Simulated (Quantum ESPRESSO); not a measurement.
## PbF2 (Fluorocronite): converging a phonon run

Which settings are enough for the phonons of PbF2 (Fluorocronite)?

Program: Quantum ESPRESSO 7.5. Level of theory: DFT LDA, scalar-relativistic, plane waves, PseudoDojo norm-conserving pseudopotentials. Results are calculated unless marked as measured.

The database entry behind the starting cell differs from later determinations by our own check (0.1 to 0.3 % short, probably kX units), so it need not match the best structure at ambient conditions.

## Step 1: Set-up

The structure is cubic, space group Fm-3m (No. 225). Conventional cell: a = 5.927 Å, b = 5.927 Å, c = 5.927 Å, α = 90.00°, β = 90.00°, γ = 90.00°. Nearest to Pb lie 8 F at 2.57 Å. F has 4 Pb at 2.57 Å nearest. Farther neighbours and most contacts between anions are not listed.

## Step 2: A first look

A cheap run with smearing and empty bands tells whether the crystal has a gap, which decides between fixed occupations and smearing later on.

Contents of probe.in:

```
&control
   calculation = 'scf'
   prefix = 'x'
   outdir = './tmp'
   pseudo_dir = './pseudo'
   tprnfor = .true.
   tstress = .true.
   verbosity = 'high'
/
&system
   ibrav = 2
   celldm(1) = 11.20101145
   nat = 3
   ntyp = 2
   ecutwfc = 84.0
   occupations = 'smearing'
   smearing = 'gaussian'
   degauss = 0.01
/
&electrons
   conv_thr = 1.0d-07
   mixing_beta = 0.7
   electron_maxstep = 100
/
ATOMIC_SPECIES
 Pb    207.2000  Pb.upf
 F      18.9984  F.upf
ATOMIC_POSITIONS crystal
 Pb     0.000000000   0.000000000   0.000000000
 F      0.750000000   0.750000000   0.750000000
 F      0.250000000   0.250000000   0.250000000
K_POINTS automatic
 6 6 6 0 0 0
```

Launch:

```
OMP_NUM_THREADS=1 mpirun -n 4 pw.x -nk 4 -in probe.in > probe.out
```

The program printed:

```text
[banners, grids, parts of the stress and lines that vanish by symmetry left out]
Program PWSCF v.7.5
     bravais-lattice index     =            2
     lattice parameter (alat)  =      11.2010  a.u.
[...]
kinetic-energy cutoff     =      84.0000  Ry
     charge density cutoff     =     336.0000  Ry
     scf convergence threshold =      1.0E-07
[...]
Exchange-correlation= SLA  PW   NOGX NOGC
                           (   1   4   0   0   0   0   0)
[...]
48 Sym. Ops., with inversion, found
[...]
(     0          1          0      )
                  (     0          0          1      )
[...]
(  0.0000000  1.0000000  0.0000000 )
                  (  0.0000000  0.0000000  1.0000000 )
[...]
(     1          0         -1      )
                  (     0          0         -1      )
[...]
(     0          1         -1      )
                  (     0          1          0      )
[...]
( -1.0000000  0.0000000  0.0000000 )
                  (  0.0000000  1.0000000  0.0000000 )
[...]
number of k points=    16  Gaussian smearing, width (Ry)=  0.0100
[...]
End of self-consistent calculation
[...]
the Fermi energy is     5.4909 ev
!    total energy              =    -238.99816736 Ry
[...]
convergence has been achieved in   8 iterations
[...]
atom    1 type  1   force =     0.00000000    0.00000000   -0.00000000
     atom    2 type  2   force =     0.00000000    0.00000000   -0.00000000
     atom    3 type  2   force =    -0.00000000   -0.00000000    0.00000000
[...]
Total force =     0.000000     Total SCF correction =     0.000000
[...]
total   stress  (Ry/bohr**3)                   (kbar)     P=      -45.40
[...]
XML data file, charge density, pseudopotentials, collected wavefunctions

   JOB DONE.
```

Elapsed: 5.8 s, on 4 MPI ranks of Arm Neoverse V1, shared host; 23 s of CPU time.

Numbers from this step:

```yaml
volume_per_atom: 17.35 Å³
pressure: -4.54 GPa
gap_on_the_k_mesh: 4.286 eV
```

A gap of 4.3 eV opens on this mesh, so the crystal is taken as an insulator; the start stands at -4.5 GPa.

## Step 3: Relaxation

The relaxation runs at a cutoff a fifth above that of the response, since stress converges more slowly with the basis than frequencies do. Forces and stress are brought to rest with tight thresholds.

Contents of relax.in:

```
&control
   calculation = 'vc-relax'
   prefix = 'x'
   outdir = './tmp'
   pseudo_dir = './pseudo'
   tprnfor = .true.
   tstress = .true.
   forc_conv_thr = 2.0d-05
   etot_conv_thr = 1.0d-07
   nstep = 40
/
&system
   ibrav = 2
   celldm(1) = 11.20101145
   nat = 3
   ntyp = 2
   ecutwfc = 101
   occupations = 'fixed'
   nbnd = 16
/
&electrons
   conv_thr = 1.0d-11
   mixing_beta = 0.7
   electron_maxstep = 100
/
&ions
/
&cell
   press_conv_thr = 0.2
/
ATOMIC_SPECIES
 Pb    207.2000  Pb.upf
 F      18.9984  F.upf
ATOMIC_POSITIONS crystal
 Pb     0.000000000   0.000000000   0.000000000
 F      0.750000000   0.750000000   0.750000000
 F      0.250000000   0.250000000   0.250000000
K_POINTS automatic
 6 6 6 0 0 0
```

Launch:

```
OMP_NUM_THREADS=1 mpirun -n 4 pw.x -nk 4 -in relax.in > relax.out
```

The program printed:

```text
[banners, grids, parts of the stress and lines that vanish by symmetry left out]
[banner, memory and clock lines left out]
Program PWSCF v.7.5

[...]
kinetic-energy cutoff     =     101.0000  Ry
     charge density cutoff     =     404.0000  Ry
     scf convergence threshold =      1.0E-11
[...]
energy convergence thresh.=      1.0E-07
     force convergence thresh. =      2.0E-05
     press convergence thresh. =      2.0E-01
     Exchange-correlation= SLA  PW   NOGX NOGC
                           (   1   4   0   0   0   0   0)
[...]
48 Sym. Ops., with inversion, found
[...]
number of k points=    16
[...]
End of self-consistent calculation
[...]
highest occupied, lowest unoccupied level (ev):     4.7813    9.0676
!    total energy              =    -238.99821686 Ry
[...]
convergence has been achieved in  19 iterations
[...]
atom    1 type  1   force =     0.00000000    0.00000000    0.00000000
     atom    2 type  2   force =     0.00000000    0.00000000   -0.00000000
     atom    3 type  2   force =     0.00000000   -0.00000000    0.00000000
     Total force =     0.000000     Total SCF correction =     0.000000
[...]
total   stress  (Ry/bohr**3)                   (kbar)     P=      -45.37
[...]
number of bfgs steps    =   0
[...]
CELL_PARAMETERS (alat= 11.20101145)
[...]
ATOMIC_POSITIONS (crystal)
Pb               0.0000000000        0.0000000000        0.0000000000
F                0.7500000000        0.7500000000        0.7500000000
F                0.2500000000        0.2500000000        0.2500000000
[...]
New effective cutoffs (rho, wfc):  410.01  102.57
[...]
End of self-consistent calculation
[...]
highest occupied, lowest unoccupied level (ev):     5.1468    9.4340
!    total energy              =    -239.00027196 Ry
[...]
convergence has been achieved in   7 iterations
[...]
atom    1 type  1   force =    -0.00000000   -0.00000000   -0.00000000
     atom    2 type  2   force =     0.00000000   -0.00000000    0.00000000
     atom    3 type  2   force =     0.00000000    0.00000000    0.00000000
     Total force =     0.000000     Total SCF correction =     0.000000
[...]
total   stress  (Ry/bohr**3)                   (kbar)     P=      -29.21
[...]
number of bfgs steps    =   1
[...]
CELL_PARAMETERS (alat= 11.20101145)
[...]
ATOMIC_POSITIONS (crystal)
Pb               0.0000000000       -0.0000000000        0.0000000000
[...]
New effective cutoffs (rho, wfc):  419.74  105.01
[...]
End of self-consistent calculation
[...]
highest occupied, lowest unoccupied level (ev):     5.7238   10.0073
!    total energy              =    -239.00152456 Ry
[...]
convergence has been achieved in  10 iterations
[...]
atom    1 type  1   force =     0.00000000   -0.00000000    0.00000000
     atom    2 type  2   force =     0.00000000    0.00000000    0.00000000
     atom    3 type  2   force =    -0.00000000   -0.00000000   -0.00000000
     Total force =     0.000000     Total SCF correction =     0.000000
[...]
total   stress  (Ry/bohr**3)                   (kbar)     P=       -0.87
[...]
number of bfgs steps    =   2
[...]
CELL_PARAMETERS (alat= 11.20101145)
[...]
ATOMIC_POSITIONS (crystal)
[...]
New effective cutoffs (rho, wfc):  420.04  105.08
[...]
End of self-consistent calculation
[...]
highest occupied, lowest unoccupied level (ev):     5.7416   10.0249
!    total energy              =    -239.00152553 Ry
[...]
convergence has been achieved in   7 iterations
[...]
atom    1 type  1   force =    -0.00000000    0.00000000    0.00000000
     atom    2 type  2   force =    -0.00000000   -0.00000000   -0.00000000
     atom    3 type  2   force =     0.00000000    0.00000000    0.00000000
     Total force =     0.000000     Total SCF correction =     0.000000
[...]
total   stress  (Ry/bohr**3)                   (kbar)     P=        0.06
[...]
number of bfgs steps    =   3
[...]
small trust_radius: resetting bfgs history
[...]
CELL_PARAMETERS (alat= 11.20101145)
[...]
ATOMIC_POSITIONS (crystal)
[...]
New effective cutoffs (rho, wfc):  420.03  105.08
[...]
End of self-consistent calculation
[...]
highest occupied, lowest unoccupied level (ev):     5.7411   10.0244
!    total energy              =    -239.00152553 Ry
[...]
convergence has been achieved in   5 iterations
[...]
atom    1 type  1   force =     0.00000000    0.00000000    0.00000000
     atom    2 type  2   force =    -0.00000000   -0.00000000    0.00000000
     atom    3 type  2   force =     0.00000000    0.00000000   -0.00000000
     Total force =     0.000000     Total SCF correction =     0.000000
[...]
total   stress  (Ry/bohr**3)                   (kbar)     P=        0.03
[...]
bfgs converged in   5 scf cycles and   4 bfgs steps
[...]
End of BFGS Geometry Optimization
     Final enthalpy           =    -239.0015255339 Ry
     File ./tmp/x.bfgs deleted, as requested
[...]
CELL_PARAMETERS (alat= 11.20101145)
[...]
ATOMIC_POSITIONS (crystal)
[...]
F                0.7500000000        0.7500000000        0.7500000000
F                0.2500000000        0.2500000000        0.2500000000
[...]
Final scf calculation at the relaxed structure.
[...]
kinetic-energy cutoff     =     101.0000  Ry
     charge density cutoff     =     404.0000  Ry
     scf convergence threshold =      1.0E-13
[...]
press convergence thresh. =      2.0E-01
     Exchange-correlation= SLA  PW   NOGX NOGC
                           (   1   4   0   0   0   0   0)
[...]
48 Sym. Ops., with inversion, found
[...]
number of k points=    16
[...]
End of self-consistent calculation
[...]
highest occupied, lowest unoccupied level (ev):     5.7411   10.0244
!    total energy              =    -239.00151640 Ry
[...]
convergence has been achieved in  15 iterations
[...]
atom    1 type  1   force =     0.00000000    0.00000000   -0.00000000
     atom    2 type  2   force =     0.00000000   -0.00000000    0.00000000
     atom    3 type  2   force =     0.00000000    0.00000000    0.00000000
     Total force =     0.000000     Total SCF correction =     0.000000
[...]
total   stress  (Ry/bohr**3)                   (kbar)     P=       -0.00
[...]
XML data file, charge density, pseudopotentials, collected wavefunctions
```

The job ended after 61 s (4 MPI ranks; 4 min of CPU time).

Step by step:

| step | energy less that of the first step (eV) | largest force (eV/Å) | pressure (GPa) | volume (Å³) |
| --- | --- | --- | --- | --- |
| 1 | 0.0000 | 0.0000 | -4.54 | 52.06 |
| 2 | -0.0280 | 0.0000 | -2.92 | 50.87 |
| 3 | -0.0450 | 0.0000 | -0.09 | 49.11 |
| 4 | -0.0450 | 0.0000 | 0.01 | 49.06 |
| 5 | -0.0450 | 0.0000 | 0.00 | 49.06 |
| 6 | -0.0449 | 0.0000 | 0.00 | 49.06 |

| conventional cell, symmetrised | before | after | change |
| --- | --- | --- | --- |
| a (Å) | 5.927 | 5.811 | -2.0 % |
| b (Å) | 5.927 | 5.811 | -2.0 % |
| c (Å) | 5.927 | 5.811 | -2.0 % |
| volume (Å³/atom) | 17.35 | 16.35 | -5.8 % |

Final coordinates:

```
Pb F
1.0
    -2.90553    0.00000    2.90553
     0.00000    2.90553    2.90553
    -2.90553    2.90553    0.00000
Pb F
1 2
Direct
  0.00000 0.00000 0.00000
  0.75000 0.75000 0.75000
  0.25000 0.25000 0.25000
```

The last row of the table of steps is pw.x's closing run on a basis chosen anew for the final cell, so its energy can jump.

This step gave:

```yaml
volume_per_atom: 16.35 Å³
pressure: 0 GPa
gap_on_the_k_mesh: 4.283 eV
```

The volume changes by -5.8 % from the cell with which this run began.

## Step 4: Self-consistent run for the response

Perturbation theory inherits every error of the wavefunctions, so the threshold is set near the limit of the arithmetic. With a gap, occupations are fixed, which also allows the response to an electric field.

Contents of scf.in:

```
&control
   calculation = 'scf'
   prefix = 'x'
   outdir = './tmp'
   pseudo_dir = './pseudo'
   tprnfor = .true.
   tstress = .true.
/
&system
   ibrav = 2
   celldm(1) = 10.98130646
   nat = 3
   ntyp = 2
   ecutwfc = 84.0
   occupations = 'fixed'
   nbnd = 16
/
&electrons
   conv_thr = 1.0d-12
   mixing_beta = 0.7
   electron_maxstep = 100
/
ATOMIC_SPECIES
 Pb    207.2000  Pb.upf
 F      18.9984  F.upf
ATOMIC_POSITIONS crystal
 Pb     0.000000000   0.000000000   0.000000000
 F      0.750000000   0.750000000   0.750000000
 F      0.250000000   0.250000000   0.250000000
K_POINTS automatic
 8 8 8 0 0 0
```

Launch:

```
OMP_NUM_THREADS=1 mpirun -n 4 pw.x -nk 4 -in scf.in > scf.out
```

The program printed:

```text
[banners, grids, parts of the stress and lines that vanish by symmetry left out]
[banner, memory and clock lines left out]
Program PWSCF v.7.5

[...]
kinetic-energy cutoff     =      84.0000  Ry
     charge density cutoff     =     336.0000  Ry
     scf convergence threshold =      1.0E-12
[...]
Exchange-correlation= SLA  PW   NOGX NOGC
                           (   1   4   0   0   0   0   0)
[...]
48 Sym. Ops., with inversion, found
[...]
number of k points=    29
[...]
End of self-consistent calculation
[...]
highest occupied, lowest unoccupied level (ev):     5.7715   10.0244
!    total energy              =    -239.00146687 Ry
[...]
convergence has been achieved in  14 iterations
[...]
atom    1 type  1   force =    -0.00000000   -0.00000000   -0.00000000
     atom    2 type  2   force =    -0.00000000    0.00000000    0.00000000
     atom    3 type  2   force =     0.00000000   -0.00000000    0.00000000
     Total force =     0.000000     Total SCF correction =     0.000000
[...]
total   stress  (Ry/bohr**3)                   (kbar)     P=       -0.06
[...]
XML data file, charge density, pseudopotentials, collected wavefunctions
```

Elapsed: 14 s, on 4 MPI ranks; 57 s of CPU time.

Read from the output:

```yaml
pressure: -0.006000 GPa
gap_on_the_k_mesh: 4.253 eV
```

The cell stands at -0.0060 GPa, close enough for phonons.

(Part 1 of 4 ends here.)

[Host names and launcher messages were left out of these logs when they were recorded.]

[Logs are printed without paths, hosts, clocks, repeated set-up lines and the standing remarks that a program may print on its own settings, such as how far it seeks lower states.]

[Hosts, paths, dates, database ids (printed as entryN), source tags and the programs' standing remarks are cut or masked in the printed files.]
